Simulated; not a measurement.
## Tc of YbP (Fm-3m) from its phonons

Aim: the phonon-mediated transition temperature of YbP (Fm-3m) at ambient pressure, over a range of μ*. The cell shown first is a relaxed one, from steps not shown here.

Program: an electronic-structure code. Level of theory: DFT PBEsol, scalar-relativistic, plane waves, PAW. Results are calculated unless marked as measured.

**1. The cell after earlier relaxation steps**

Symmetry: Fm-3m, No. 225, cubic system. Conventional cell: a = 5.516 Å, b = 5.516 Å, c = 5.516 Å, α = 90.00°, β = 90.00°, γ = 90.00°. Nearest to Yb lie 6 P at 2.76 Å. Nearest to P lie 6 Yb at 2.76 Å. Farther neighbours are not listed.

**2. Coupling and resistivity: q 2×2×2, k 8×8×8, scattering 12×12×12**

The run that gives the couplings also evaluates McMillan's and Allen and Dynes's formulas and, where asked, the Eliashberg equations, over a range of μ*.

Contents of input.yaml:

```yaml
crystal:
  lattice:
    - [0.0, 2.7580056337, 2.7580056337]
    - [2.7580056337, 0.0, 2.7580056337]
    - [2.7580056337, 2.7580056337, 0.0]
  atoms:
    - { symbol: Yb, position: [0.5, 0.5, 0.5] }
    - { symbol: P, position: [0.0, 0.0, 0.0] }
kpoints:
  mp_grid: { grid: [8, 8, 8] }
hamiltonian:
  xc: pbesol
scf:
  occupations: { method: methfessel_paxton, width: 0.2 }
output:
  eigenvalues: true
phonons:
  method: dfpt
  qmesh: [2, 2, 2]
  temperatures: { t_max: 1000, t_step: 50 }
  qpath:
    path:
      - [[0.0, 0.0, 0.0], [0.5, 0.0, 0.5], [0.625, 0.25, 0.625]]
      - [[0.375, 0.375, 0.75], [0.0, 0.0, 0.0], [0.5, 0.5, 0.5], [0.5, 0.25, 0.75], [0.5, 0.0, 0.5]]
    npoints: 10
  electrical_resistivity:
    mesh: [12, 12, 12]
    temperatures: [20.0, 50.0, 77.0, 100.0, 150.0, 200.0, 300.0, 400.0, 600.0, 800.0]
  superconductivity: { mesh: [12, 12, 12] }
```

On the command line:

```bash
dft run input.yaml --threads 4 --pin off --max-ram 10240MiB --backend cpu --events-out ev --progress --plain --runs-dir out
```

Numbers of over 12 decimals in the logs are rounded to 6 here.

Output:

```text
Engine: dft, aarch64-unknown-linux-gnu
Pseudopotentials: kind: paw
Pseudopotential: Yb, paw, valence charge 24, recommended cutoff 420 eV (normal), Yb.paw
Pseudopotential: P, paw, valence charge 5, recommended cutoff 420 eV (normal), P.paw
Functional definition: PBEsol
  exchange = pbesol_x
  correlation = pbesol_c
Crystal: 2 atoms, lattice volume = 41.958 Å³
Basis set: ecut = 420 eV, 869 PW (Γ), exchange–correlation on 54×54×54 points (8 copies of the dense FFT grid, shifted against one another)
Bands: 19, of which v1, the nominal top of the filled ones, is band 15 counted from 1 (14 counted from 0)
Symmetry: 48 space group operations
k-points: 29 of 512
Non-local potential: Yb, projectors of the file, l = 0: 3, l = 1: 2, l = 2: 2, l = 3: 3
Non-local potential: P, projectors of the file, l = 0: 2, l = 1: 2, l = 2: 2
PAW form: soft (Blöchl's): semilocal exchange-correlation on the pseudo side does not see the compensation charge
PAW frozen core: Yb, regenerated for the run's functional, and the local potential with it (the file was generated under x = pbe(κ = 0.804, μ = 0.219515), c = pbe(β = 0.066725))
PAW frozen core: P, regenerated for the run's functional, and the local potential with it (the file was generated under x = pbe(κ = 0.804, μ = 0.219515), c = pbe(β = 0.066725))
PAW one-centre angular grid: Yb, 590 points (default); XC on 64 Gauss nodes
PAW one-centre angular grid: P, 110 points (default); XC on 64 Gauss nodes
Initial density: superposition of atomic densities (chi_scale 0.1, normalization cell)
Initial wavefunctions: pseudopotential atomic-orbital guess
Functional: x = pbesol(κ = 0.804, μ = 0.123457), c = pbesol(β = 0.046)
SCF iter   1: F=—  HF=-14420.434209 eV  |F-HF|=—  |Δ(HF+E_count)|=         —  Δρ=1.75e-1  dr2=1.25e1  ethr=3.10e-3  ⟨swp⟩=5.3  Hψ=2692  notcnv=0
preconditioner: auto → Kerker (q_TF=auto, 2.565 Å⁻¹)  [metal: Δε(μ)=0.024 eV  Ē_g=10.307 eV  σ=0.200 eV  W_gap=0.10  n_scr=14 (ndim 8)  ℏωp=29.8 eV  f_vac=0.000  D(μ)=19.55/eV (n_scr^D=536)]
SCF iter   2: F=—  HF=-14419.343809 eV  |F-HF|=—  |Δ(HF+E_count)|=    1.09e0  S|Δr|=    0.00e0  Δρ=8.50e-2  dr2=3.26e0  ethr=3.10e-3  ⟨swp⟩=2.9  Hψ=1180  notcnv=0
SCF iter   3: F=—  HF=-14419.016282 eV  |F-HF|=—  |Δ(HF+E_count)|=   3.28e-1  S|Δr|=    0.00e0  Δρ=9.81e-3  dr2=2.03e-2  ethr=3.10e-3  ⟨swp⟩=3.0  Hψ=1028  notcnv=0
SCF iter   4: F=—  HF=-14419.017745 eV  |F-HF|=—  |Δ(HF+E_count)|=   1.46e-3  S|Δr|=    0.00e0  Δρ=4.40e-3  dr2=1.18e-2  ethr=6.99e-5  ⟨swp⟩=2.3  Hψ=1258  notcnv=0
SCF iter   5: F=—  HF=-14419.020066 eV  |F-HF|=—  |Δ(HF+E_count)|=   2.32e-3  S|Δr|=    0.00e0  Δρ=2.24e-3  dr2=1.47e-3  ethr=4.07e-5  ⟨swp⟩=1.0  Hψ=563  notcnv=0
SCF iter   6: F=—  HF=-14419.020155 eV  |F-HF|=—  |Δ(HF+E_count)|=   8.90e-5  S|Δr|=    0.00e0  Δρ=3.70e-3  dr2=6.09e-3  ethr=5.07e-6  ⟨swp⟩=2.1  Hψ=932  notcnv=0
SCF iter   7: F=—  HF=-14419.019565 eV  |F-HF|=—  |Δ(HF+E_count)|=   5.90e-4  S|Δr|=    0.00e0  Δρ=6.52e-4  dr2=2.10e-4  ethr=5.07e-6  ⟨swp⟩=2.4  Hψ=840  notcnv=0
SCF iter   8: F=—  HF=-14419.019538 eV  |F-HF|=—  |Δ(HF+E_count)|=   2.67e-5  S|Δr|=    0.00e0  Δρ=8.02e-5  dr2=2.28e-6  ethr=7.23e-7  ⟨swp⟩=2.4  Hψ=874  notcnv=0
SCF iter   9: F=—  HF=-14419.019538 eV  |F-HF|=—  |Δ(HF+E_count)|=   6.19e-7  S|Δr|=    0.00e0  Δρ=5.50e-5  dr2=1.08e-6  ethr=7.86e-9  ⟨swp⟩=2.2  Hψ=952  notcnv=0
SCF iter  10: F=—  HF=-14419.019538 eV  |F-HF|=—  |Δ(HF+E_count)|=   6.72e-8  S|Δr|=    0.00e0  Δρ=1.53e-5  dr2=8.92e-8  ethr=3.73e-9  ⟨swp⟩=1.0  Hψ=550  notcnv=0
[...]
SCF 1 converged in 13 iterations: F = -14419.019538 eV  dr2 = 2.33e-12
  greatest PAW one-centre occupation: 0.997 electrons in one spin orbital (limit 2), on the Yb atom at site 0 (counted from 0), in its partial waves of l = 0
phonons: the bands overlap, so this run is a metal and interpolates without the dipole-dipole term. If the crystal is really an insulator or semiconductor, its LO-TO splitting is missing
NSCF: frozen V_eff on 29 k-points
WARN: eigensolver did not converge in 3 slots of this pass, the one above among them; of largest residual over every band (k=23): 1 band(s) unlocked (lowest unlocked band 18, counted from 0; max residual 2.86e-3 eV among the unlocked bands, 2.86e-3 eV over every band); of lowest unlocked band (k=23): band 18
NSCF: frozen V_eff on 59 k-points
DFPT response loops at q = (0, 0, 0) (fractional): preconditioner auto → Kerker (q_TF=auto, 2.565 Å⁻¹) (partly filled bands, converged f_vac=0.000); β = 1.00, the filter's whole step (`scf.mixing.beta` (0.50) is not read by the response loops under this deck's `scf.mixing.preconditioner`; to damp them name `kerker` or `kerker_dos`, under which they read `scf.mixing.beta`, and type it under 1.00, their step now; both keys bind the ground state too); Broyden in place of MSR1
NSCF: frozen V_eff on 300 k-points
DFPT response loops at q = (0, 0, -0.5) (fractional): mixed as the last ones told, above
NSCF: frozen V_eff on 190 k-points
DFPT response loops at q = (0, -0.5, -0.5) (fractional): mixed as the last ones told, above
[...]
SCF iter   4: F=—  HF=-14419.017745 eV  |F-HF|=—  |Δ(HF+E_count)|=   1.46e-3  S|Δr|=    0.00e0  Δρ=4.40e-3  dr2=1.18e-2  ethr=6.99e-5  ⟨swp⟩=2.3  Hψ=1258  notcnv=0
SCF iter   5: F=—  HF=-14419.020066 eV  |F-HF|=—  |Δ(HF+E_count)|=   2.32e-3  S|Δr|=    0.00e0  Δρ=2.24e-3  dr2=1.47e-3  ethr=4.07e-5  ⟨swp⟩=1.0  Hψ=563  notcnv=0
SCF iter   6: F=—  HF=-14419.020155 eV  |F-HF|=—  |Δ(HF+E_count)|=   8.90e-5  S|Δr|=    0.00e0  Δρ=3.70e-3  dr2=6.09e-3  ethr=5.07e-6  ⟨swp⟩=2.1  Hψ=932  notcnv=0
SCF iter   7: F=—  HF=-14419.019565 eV  |F-HF|=—  |Δ(HF+E_count)|=   5.90e-4  S|Δr|=    0.00e0  Δρ=6.52e-4  dr2=2.10e-4  ethr=5.07e-6  ⟨swp⟩=2.4  Hψ=840  notcnv=0
SCF iter   8: F=—  HF=-14419.019538 eV  |F-HF|=—  |Δ(HF+E_count)|=   2.67e-5  S|Δr|=    0.00e0  Δρ=8.02e-5  dr2=2.28e-6  ethr=7.23e-7  ⟨swp⟩=2.4  Hψ=874  notcnv=0
SCF iter   9: F=—  HF=-14419.019538 eV  |F-HF|=—  |Δ(HF+E_count)|=   6.19e-7  S|Δr|=    0.00e0  Δρ=5.50e-5  dr2=1.08e-6  ethr=7.86e-9  ⟨swp⟩=2.2  Hψ=952  notcnv=0
SCF iter  10: F=—  HF=-14419.019538 eV  |F-HF|=—  |Δ(HF+E_count)|=   6.72e-8  S|Δr|=    0.00e0  Δρ=1.53e-5  dr2=8.92e-8  ethr=3.73e-9  ⟨swp⟩=1.0  Hψ=550  notcnv=0
SCF iter  11: F=—  HF=-14419.019538 eV  |F-HF|=—  |Δ(HF+E_count)|=   1.28e-8  S|Δr|=    0.00e0  Δρ=2.99e-6  dr2=4.63e-9  ethr=3.08e-10  ⟨swp⟩=2.4  Hψ=862  notcnv=0
SCF iter  12: F=—  HF=-14419.019538 eV  |F-HF|=—  |Δ(HF+E_count)|=  4.75e-10  S|Δr|=    0.00e0  Δρ=7.07e-7  dr2=1.53e-10  ethr=1.60e-11  ⟨swp⟩=2.5  Hψ=938  notcnv=0
[...]
T (K)       trace/3  mesh converged            xx            yy            zz    lowest order   relaxation time
     20.00     1.3162e-2              no     1.3162e-2     1.3162e-2     1.3162e-2       2.2988e-2         1.9811e-2
     50.00     3.3085e-1              no     3.3085e-1     3.3085e-1     3.3085e-1       4.3830e-1         3.6475e-1
     77.00     9.8458e-1              no     9.8458e-1     9.8458e-1     9.8458e-1        1.2351e0          1.0190e0
    100.00      1.7659e0              no      1.7659e0      1.7659e0      1.7659e0        2.1380e0          1.7908e0
    150.00      3.7548e0              no      3.7548e0      3.7548e0      3.7548e0        4.3265e0          3.7506e0
    200.00      5.7733e0              no      5.7733e0      5.7733e0      5.7733e0        6.5313e0          5.7428e0
    300.00      9.6468e0              no      9.6468e0      9.6468e0      9.6468e0        1.0818e1          9.5721e0
    400.00      1.3421e1              no      1.3421e1      1.3421e1      1.3421e1        1.5033e1          1.3302e1
    600.00      2.1049e1              no      2.1049e1      2.1049e1      2.1049e1        2.3556e1          2.0810e1
    800.00      2.9075e1              no      2.9075e1      2.9075e1      2.9074e1        3.2478e1          2.8663e1
  mean free path at 20 K (of a tensor a third of its trace): 7578 nm by what each carries, 6538 by the Fermi surface alone
  Hall coefficient in a weak field at 20 K (a third of the trace): 2.276e-10 m³/C (as a tensor it moves by 1.0 % between the two finest meshes); by each state's relaxation time: 2.467e-10 m³/C; by a constant relaxation time: 2.112e-10 m³/C
  mean free path at 50 K (of a tensor a third of its trace): 311 nm by what each carries, 260 by the Fermi surface alone
  Hall coefficient in a weak field at 50 K (a third of the trace): 2.417e-10 m³/C (as a tensor it moves by 1.8 % between the two finest meshes); by each state's relaxation time: 2.437e-10 m³/C; by a constant relaxation time: 2.110e-10 m³/C
  mean free path at 77 K (of a tensor a third of its trace): 101 nm by what each carries, 87.4 by the Fermi surface alone
  Hall coefficient in a weak field at 77 K (a third of the trace): 2.313e-10 m³/C (as a tensor it moves by 3.1 % between the two finest meshes); by each state's relaxation time: 2.307e-10 m³/C; by a constant relaxation time: 2.112e-10 m³/C
  mean free path at 100 K (of a tensor a third of its trace): 55.4 nm by what each carries, 48.7 by the Fermi surface alone
  Hall coefficient in a weak field at 100 K (a third of the trace): 2.242e-10 m³/C (as a tensor it moves by 3.3 % between the two finest meshes); by each state's relaxation time: 2.220e-10 m³/C; by a constant relaxation time: 2.117e-10 m³/C
  mean free path at 150 K (of a tensor a third of its trace): 25.2 nm by what each carries, 22.9 by the Fermi surface alone
  Hall coefficient in a weak field at 150 K (a third of the trace): 2.140e-10 m³/C (as a tensor it moves by 3.1 % between the two finest meshes); by each state's relaxation time: 2.103e-10 m³/C; by a constant relaxation time: 2.132e-10 m³/C
  mean free path at 200 K (of a tensor a third of its trace): 16.1 nm by what each carries, 14.9 by the Fermi surface alone
  Hall coefficient in a weak field at 200 K (a third of the trace): 2.101e-10 m³/C (as a tensor it moves by 2.6 % between the two finest meshes); by each state's relaxation time: 2.059e-10 m³/C; by a constant relaxation time: 2.152e-10 m³/C
  mean free path at 300 K (of a tensor a third of its trace): 9.60 nm by what each carries, 8.92 by the Fermi surface alone
  Hall coefficient in a weak field at 300 K (a third of the trace): 2.106e-10 m³/C (as a tensor it moves by 1.2 % between the two finest meshes); by each state's relaxation time: 2.063e-10 m³/C; by a constant relaxation time: 2.213e-10 m³/C
  mean free path at 400 K (of a tensor a third of its trace): 6.97 nm by what each carries, 6.41 by the Fermi surface alone
  Hall coefficient in a weak field at 400 K (a third of the trace): 2.160e-10 m³/C (as a tensor it moves by 0.5 % between the two finest meshes); by each state's relaxation time: 2.117e-10 m³/C; by a constant relaxation time: 2.302e-10 m³/C
  mean free path at 600 K (of a tensor a third of its trace): 4.66 nm by what each carries, 4.09 by the Fermi surface alone
  Hall coefficient in a weak field at 600 K (a third of the trace): 2.370e-10 m³/C (as a tensor it moves by 3.7 % between the two finest meshes); by each state's relaxation time: 2.331e-10 m³/C; by a constant relaxation time: 2.574e-10 m³/C
  mean free path at 800 K (of a tensor a third of its trace): 3.63 nm by what each carries, 2.96 by the Fermi surface alone
  Hall coefficient in a weak field at 800 K (a third of the trace): 2.700e-10 m³/C (as a tensor it moves by 5.4 % between the two finest meshes); by each state's relaxation time: 2.666e-10 m³/C; by a constant relaxation time: 2.947e-10 m³/C
  the resistivity times a path that all electrons share, by the Fermi surface of the deck's mesh alone (a third of the trace): 8.605e-16 Ω·m²
  not converged in the mesh (λ; λ_tr; the resistivity at 20 K by 16.39 %; the resistivity at 50 K by 18.02 %; the resistivity at 77 K by 18.18 %; the resistivity at 100 K by 18.00 %; the resistivity at 150 K by 17.81 %; the resistivity at 200 K by 17.75 %; the resistivity at 300 K by 17.77 %; the resistivity at 400 K by 17.86 %; the resistivity at 600 K by 18.32 %; the resistivity at 800 K by 18.90 %): between neighb [...]
  vibrations of 8 cells: unjudged by the run; compare a larger repeat
  the changes of the potential over all sites missed a rigid shift's by 0.00 % (the site terms' by 0.02 %)
--- Superconductivity: potentials and phonons of a 2×2×2 supercell ---
           mesh         λ    ħω_log (meV)  μ* declared at (meV)
       12×12×12    0.1447          20.276               24.981
          6×6×6    0.1159          20.131               24.746
          3×3×3    0.1186          20.916               25.091
  λ by the species' shares of the modes' patterns: Yb 0.0578, P 0.0869
  with the Fermi level up to 33.3 meV (the hardest mode) off, states and modes as they are: density of states 1.4374 to 1.8308 /eV of one spin and cell, λ 0.1380 to 0.1473
  transition temperature on the deck's mesh (K), isotropic and anisotropic, restricted to the Fermi surface (FSR) and over the full bandwidth (FBW), and the last with the density of states resolved in a narrower window:
        μ*   McMillan   Allen–Dynes      iso. FSR      iso. FBW    aniso. FSR    aniso. FBW  narrow window
      0.08      0.000         0.000    none_found    none_found    none_found    none_found     none_found
      0.10      0.000         0.000    none_found    none_found    none_found    none_found     none_found
      0.12      0.000         0.000    none_found    none_found    none_found    none_found     none_found
      0.13      0.000         0.000    none_found    none_found    none_found    none_found     none_found
      0.14          -             -    none_found    none_found    none_found    none_found     none_found
      0.16          -             -    none_found    none_found    none_found    none_found     none_found
      0.20          -             -    none_found    none_found    none_found    none_found     none_found
  none_found: no transition down to 0.1 K
  isotope coefficients −∂ln Tc/∂ln M under μ* = 0.13, the force constants as they are, of the isotropic transitions restricted to the Fermi surface and over the full bandwidth: Yb - and -, P - and -
  not converged in the mesh (λ): between neighbouring meshes, the two finest first, λ moves by 19.89 % and 2.28 % and the anisotropic transition temperature over the full bandwidth at μ* = 0.13 by nothing (neither mesh has one) and nothing (neither mesh has one); converged means that the two finest part by at most 2.00 % and 5.00 %
  vibrations of 8 cells: unjudged by the run; compare a larger repeat
  the changes of the potential over all sites missed a rigid shift's by 0.00 % (the site terms' by 0.02 %)
[key lines of the parts left out:]
SCF converged after 13 iterations
Free energy (F): -14419.019538 eV
Fermi energy:    11.559682 eV
```

Run time: 99 s. Hardware: 4 threads of Arm Neoverse V1, shared host; peak memory 1.8 GiB; 6.1 min of CPU time.

Numbers from this step:

| Quantity | Value |
| --- | --- |
| volume per atom | 20.98 Å³ |
| metallic on mesh | yes |
| gap on the k-mesh | 0 eV |
| zero point energy | 0.06370 eV/cell |
| share of imaginary modes in the plain interpolation between solved wavevectors | 0 |
| highest frequency, solved or plainly interpolated | 268.8 cm⁻¹ |
| Debye temperature (second moment) | 350 K |
| resistivity at 300 K | 9.647 μΩ cm |
| coupling constant λ | 0.1447 |
| density of states at the Fermi level | 1.61 states/eV a spin and cell |
| log mean phonon energy ħω_log | 20.28 meV |
| transport coupling constant λ_tr | 0.1713, 0.1713, 0.1713 (xx, yy, zz) |
| Drude plasma energy | 4.22, 4.22, 4.22 eV (xx, yy, zz) |
| resistivity times mean free path | 8.605, 8.605, 8.605 × 10⁻¹⁶ Ω m² (xx, yy, zz) |
| second-moment phonon energy ħω₂ | 24.98 meV |
| coupling λ by branch | 0.0216, 0.0184, 0.0165, 0.038, 0.0281, 0.0221 (branches by rank of frequency) |

An empty cell: under 1 mK by a formula, or no transition down to the floor of the Eliashberg search. Transition temperatures:

```
  μ*  McMillan Tc (K)  Allen–Dynes Tc (K)
0.08                -                   -
 0.1                -                   -
0.12                -                   -
0.13                -                   -
0.14                -                   -
0.16                -                   -
 0.2                -                   -
```

[end of part 1 of 2]

[Logs are printed without paths, hosts, clocks, repeated set-up lines and the standing remarks that a program may print on its own settings, such as how far it seeks lower states.]

[Hosts, paths, dates, database ids (printed as entryN), source tags and the programs' standing remarks are cut or masked in the printed files.]
